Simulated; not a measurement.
# Sb_Ga in GaN (P6_3mc), charge −1, part 2 of 2

Wanted: the geometry of Sb_Ga at charge −1 in GaN (P6_3mc), and the states that it brings. We take a cell of 72 host atoms with 1 Ga taken out and 1 Sb put in.

Plane-wave PAW DFT, r2SCAN; relaxation and single points of a defect supercell at fixed charge in a uniform background.

So far: Set-up; Relaxing the atoms, r2SCAN.

**3. Single point**

Level of this step: plane-wave PAW DFT, r2SCAN; single point of a charged defect supercell on the structure relaxed with r2SCAN; PAW set soft_1.

The relaxed structure is kept and the sampling changed to a 2×2×2 shifted mesh. This run also reports how far each state near the gap is spread, and the spin density at the nuclei.

The sampling is now a 2×2×2 shifted mesh.

File qm1_M1.point/input.yaml:

```yaml
crystal:
  checkpoint: "../qm1_M1.relax.run"
  host: checkpoint
total_charge: -1
basis:
  ecutwfc: 500
  xc_grid: 2
hamiltonian:
  xc: r2scan
  pseudopotentials: { kind: paw, paw: { folder: soft_1 } }
kpoints:
  mp_grid: { grid: [2, 2, 2], shift: [0.5, 0.5, 0.5] }
magnetization:
  spin_polarized: true
  initial_magnetization: 1
  spin_locking: { lock_magnetization: hard }
scf:
  occupations: { method: fermi_dirac, width: 0.01 }
  max_iter: 60
output:
  forces: true
  eigenvalues: true
  charged_corrections:
    epsilon: [5.83, 5.83, 6.02]
    static_epsilon: [10.1, 10.1, 11.19]
    defect_position: [0.444444, 0.555556, 0.499553]
  eigenstates: { localisation: true }
  populations: true
  efg: {}
checkpoint:
  read: "../qm1_M1.relax.run"
  write: "../qm1_M1.point.run"
  compress: false
  write_wavefunctions: false
  write_every: 100000
```

Run with:

```bash
$ dft run input.yaml --threads 4 --pin off --max-ram 15073MiB --backend cpu --events-out ev --progress --plain --runs-dir out
```

Numbers of over 12 decimals in the logs are rounded to 6 here.

Log:

```text
[...]
crystal.checkpoint: the structure is that of <dir>, a `relax` run, at its step 17: its result, under r2scan at a charge of -1 e; 72 atoms read, 0 with a starting moment; crystal.structure_sha256 for this input is
Sb: output.efg is read without spin–orbit coupling, which moves field gradients at and beside such atoms by some per cent and up to a factor of two; PAW files take it under magnetization.noncollinear and magnetization.spin_orbit
[...]
Crystal: 72 atoms, lattice volume = 818.845 Å³
Basis set: ecut = 500 eV, 20899 PW (Γ), exchange–correlation on 144×144×160 points (8 copies of the dense FFT grid, shifted against one another)
Bands: 398, of which v1, the nominal top of the filled ones, is band 326 counted from 1 (325 counted from 0)
Symmetry: 1 space group operations
[...]
k-points: 4 of 8 (time reversal used)
[...]
Stability of the state it starts from, as read at its close in the collinear treatment: not read, because the mixer in use, unlike msr1, does not test its closes by its own steps (another_mixer); its run was given moments
Starting moments: Σ|m| = 1 μB on 72 of 72 sites; this step starts from the density that it was given
[...]
SCF iter  10: F=-153040.755024 eV  HF=-153040.755024 eV  |F-HF|=8.56e-9  |Δ(HF+E_count)|=   4.09e-8  Δρ=1.66e-6 (↑1.66e-6 ↓1.65e-6)  dr2=5.76e-8  dr2_τ=2.76e-10  dr2_m=6.50e-10  M=1.000 μB ∫|m|=1.152 μB  ethr=1.54e-11  ⟨swp⟩=4.5  Hψ=9666  notcnv=0
SCF 1 converged in 10 iterations: F = -153040.755024 eV  dr2 = 5.76e-8
[...]
this state was not tested for a lower state beside it, because the mixer in use, unlike msr1, does not test its closes by its own steps (another_mixer; see scf.mixing.algorithm and scf.lower_state_search)
SCF converged after 10 iterations
Magnetization: 1.0000 μB (326.0000 up, 325.0000 down)
Absolute magnetization: 1.1557 μB (∫|ρ↑−ρ↓|, with the PAW one-centre terms)
[...]
Per-site moments (μB) at R_I (Å): [(0.000424953, 0.797455), (0.000789841, 0.805653), (0.00754992, 0.800067), [... 69 left out ...]
Free energy (F): -153040.755024 eV
[...]
Internal energy: -153040.754821 eV  (E = F + TS)
E sigma→0 (E₀):  -153040.754922 eV
Entropy (-TS):   -0.000203 eV (-0.003 meV/atom)
Fermi energy:    12.900527 (↑ 12.900762, ↓ 12.081930) eV
[...]
--- Forces (eV/Å), atoms counted from 1 ---
  atom   1  Ga    -0.00571742     0.00725991    -0.00529624
  atom   2  Ga    -0.01450332    -0.02019265    -0.02102798
  [... 7 atoms left out ...]
  atom  10  Ga     0.01063956    -0.02956896    -0.01315224
  atom  11  N     -0.05823739     0.01172523    -0.06420759
  [... 22 atoms left out ...]
  atom  34  Sb     0.14935855    -0.02997924     0.05588544
  atom  35  N      0.01596280    -0.02477522     0.01522343
  [... 4 atoms left out ...]
  atom  40  N     -0.03718775     0.03748415     0.09202847
  [... 1 atom left out ...]
  atom  42  Ga     0.02535957     0.00096979    -0.02014760
  atom  43  N     -0.06045967     0.00580932    -0.04104634
  [... 14 atoms left out ...]
  atom  58  Ga    -0.01120759     0.00481879    -0.00308718
  [... 7 atoms left out ...]
  atom  66  Ga     0.01872981     0.00123133    -0.01769583
  [... 6 atoms left out ...]
  max |Σ_I F_I| component: 1.61e-3 eV/Å
--- PAW observables at the nuclei: V_zz in 10²¹ V/m², potentials from the cell's mean, atoms counted from 1 ---
  [... 2 lines on atoms farther from the defect left out ...]
  atom   2  Ga V_zz =    -1.456324   η = 0.5924   by run symmetry: allowed
            electrostatic potential = -4135.429285 V   contact ρ = 191344.711163 e/Å³   contact ρ_s (e/Å³): all electrons -0.140066, valence -0.139059
  [... 14 lines on atoms farther from the defect left out ...]
  atom  10  Ga V_zz =    +1.722420   η = 0.3795   by run symmetry: allowed
[...]
atom  11  N  V_zz =    -1.083890   η = 0.3409   by run symmetry: allowed
[...]
atom  34  Sb V_zz =   -27.709001   η = 0.6942   by run symmetry: allowed
[...]
atom  35  N  V_zz =    -0.748872   η = 0.7115   by run symmetry: allowed
[...]
atom  40  N  V_zz =    -4.524467   η = 0.2454   by run symmetry: allowed
[...]
atom  42  Ga V_zz =    +1.697024   η = 0.3752   by run symmetry: allowed
[...]
atom  43  N  V_zz =    -1.040782   η = 0.3726   by run symmetry: allowed
[...]
atom  58  Ga V_zz =    -1.816229   η = 0.5705   by run symmetry: allowed
[...]
atom  66  Ga V_zz =    -1.369675   η = 0.6448   by run symmetry: allowed
[...]
F Makov-Payne    = n/a  (the rows are of the electrons' constant alone; dft place-levels tells what screens the charge)
[...]
--- Band table (eV; the first three rows and the last of 8) ---
[...]
[... further k-points left out ...]
--- Löwdin populations: 72 sites ---
  site symbol       q [e]    m [muB]
     0     Ga     12.1579     0.0012
     1     Ga     12.1895     0.0135
  [... 7 atoms left out ...]
     9     Ga     12.1796     0.0025
    10      N      5.8620     0.1097
  [... 22 atoms left out ...]
    33     Sb     13.9114     0.3798
    34      N      5.8473     0.0413
  [... 4 atoms left out ...]
    39      N      5.8739     0.0208
  [... 1 atom left out ...]
    41     Ga     12.1799     0.0030
    42      N      5.8604     0.1027
  [... 14 atoms left out ...]
    57     Ga     12.1947     0.0216
  [... 7 atoms left out ...]
    65     Ga     12.1907     0.0156
  [... 6 atoms left out ...]
  spilling = 0.001917 (of n_electrons = 651.000000)
```

It took 7.7 min on 4 threads of Arm Neoverse V1, shared host; peak memory 8.1 GiB; 28 min of CPU time.

Reading the cycles: dr2 is the Hartree energy of the density residual (eV), the measure of convergence; HF is the Harris–Foulkes estimate of the energy, which meets the free energy F at convergence.

Under r2SCAN at a 2×2×2 shifted mesh the largest force component on this structure is 0.15 eV/Å, so it isn't at rest in these settings.

States next to the filling edge at the first k-point, on the run's own zero (eigenstates.tsv). The participation number counts the atoms that a state is spread over, of 72; bands count from 0.

```tsv
spin	band	energy (eV)	occupation	participation	largest share on	share
down	319	9.090	1.00	46.1	N28	0.04
down	320	9.152	1.00	37.4	N47	0.07
down	321	9.192	1.00	36.7	N47	0.06
down	322	9.376	1.00	41.1	N15	0.06
down	323	9.422	1.00	33.4	N39	0.08
down	324	11.175	1.00	6.6	N40	0.31
down	325	13.382	0.00	29.5	Sb34	0.13
down	326	13.733	0.00	13.9	Sb34	0.22
down	327	13.889	0.00	34.4	Sb34	0.12
down	328	14.468	0.00	65.9	Sb34	0.03
down	329	14.499	0.00	55.1	Sb34	0.06
up	320	9.136	1.00	36.8	N47	0.08
up	321	9.170	1.00	38.9	N15	0.06
up	322	9.356	1.00	42.0	N15	0.05
up	323	9.411	1.00	32.7	N39	0.08
up	324	10.973	1.00	6.5	N40	0.33
up	325	12.676	1.00	9.4	Sb34	0.28
up	326	13.597	0.00	12.7	Sb34	0.24
up	327	13.714	0.00	64.7	Sb34	0.04
up	328	14.437	0.00	60.0	Sb34	0.04
up	329	14.446	0.00	51.9	Sb34	0.07
up	330	14.602	0.00	39.2	Sb34	0.10
```

Under r2SCAN at the first k-point of a 2×2×2 shifted mesh, the highest filled state is spin up, spread over 9 of 72 atoms, and the lowest empty one, 0.71 eV above it, is spin down, spread over 30 of 72 atoms.

Valence electrons by atom (Löwdin), nearest atoms first, with the excess over far atoms of the same element, which can also hold differences between inequivalent host sites (the log counts sites from 0):

```tsv
atom	distance from the centre (Å)	electrons	excess
Sb34	0.24	13.911	-
N11	2.08	5.862	0.031
N43	2.08	5.860	0.029
N35	2.16	5.847	0.016
N40	2.79	5.874	0.043
Ga2	3.14	12.189	0.031
Ga66	3.14	12.191	0.032
Ga42	3.19	12.180	0.021
```

The largest moments in the atoms' spheres: N11 0.08, N43 0.08, Sb34 0.06, N35 0.04, N40 0.02, N72 0.02 μB.

Contact couplings A = (2/3) μ0 ge μB gN μN ρs / (2S h), for each element's most abundant magnetic isotope:

```tsv
atom	isotope	distance from the centre (Å)	contact spin density (e/Å³)	A (MHz)
Sb34	121Sb	0.24	-4.05	-645.6
Ga53	69Ga	5.50	0.770	122.7
Ga9	69Ga	3.27	0.516	82.3
Ga41	69Ga	3.27	0.481	76.8
N11	14N	2.08	1.35	64.6
N43	14N	2.08	1.25	60.0
Ga61	69Ga	5.49	0.358	57.0
Ga29	69Ga	5.49	0.295	47.0
Ga2	69Ga	3.14	-0.140	-22.3
Ga66	69Ga	3.14	-0.139	-22.2
```

From the caveats of place-levels on the r2SCAN run of this state at a 2×2×2 shifted mesh, each cut to its opening words:

- charge −1 (1 μB): a band-filling correction moves a carrier to the host's band edge, which changes its energy by -0.897 eV
- charge −1 (1 μB): its alignment with the host at atomic sites is doubtful: the mean over the far sites moves by +0.0541 eV from their farther parts to their nearer, more than [...]
- charge −1 (1 μB): the far atoms show a dipole or second moment of the defect's charge, for which the correction takes or leaves out 0.051 eV: further moments aren't read, and [...]
- charge −1 (1 μB): flagged: stability check not made

**4. Outcome**

| Property | Result |
| --- | --- |
| charge | −1 |
| total moment | 1.00 μB, locked in the input |
| energy gained in the first finished relaxation of this state as set up | 4.82 eV, from the randomly displaced start |
| largest displacement from the ideal sites | 0.84 Å |
| neighbours of Sb34 | N 2.11, N 2.22, N 2.23, N 2.61, Ga 3.06, Ga 3.07, Ga 3.08 Å |
| move of Sb34 off its site | 0.24 Å |
| highest filled state at the first k-point | spin up, spread over 9 of 72 atoms |
| lowest empty state at the first k-point | 0.71 eV above it, spin down, spread over 30 of 72 atoms |

At charge −1 the cell relaxes by 4.82 eV from its start (a figure that depends in part on that start) in its first finished relaxation; after the last one (r2SCAN) atoms stand up to 0.84 Å from the ideal sites; at the first k-point the highest filled state is spread over 9 of 72 atoms and the lowest empty one lies 0.71 eV above it. place-levels (r2SCAN) holds charge −1 at 1 μB, and puts (0/−1) at 2.75 eV (with band filling) above the valence top, with a gap of 2.35 eV. The energy fell by 4.824 eV from the randomly displaced start; against the sites as typed, N40 ends farthest off, by 0.84 Å, once the mean shift is taken out. Against a neutral run at the same places, place-levels reads the difference in charge as narrow (1.42 Å where it is widest against the cell, wide from 1.43 Å); the carrier so read can be that of either run. Under r2SCAN at a 2×2×2 shifted mesh, the place-levels run that reads this state adds a band-filling term of -0.90 eV, which it does where it finds carriers beyond a band edge of the host. Limits: r2SCAN makes the gap too small and tends to spread out bound carriers; spin–orbit coupling, which can matter with heavy atoms, is left out; force components of up to 0.15 eV/Å remain in a run at the final settings.

[Logs are printed without paths, hosts, clocks, repeated set-up lines and the standing remarks that a program may print on its own settings, such as how far it seeks lower states.]

[Hosts, paths, dates, database ids (printed as entryN), source tags and the programs' standing remarks are cut or masked in the printed files.]

[A defect's name tells the site on which it was built; relaxed atoms can leave that site.]

[For some hosts the program warned that the k-mesh of the response run may be too coarse for force constants and the static dielectric constant; such warnings are not shown here.]
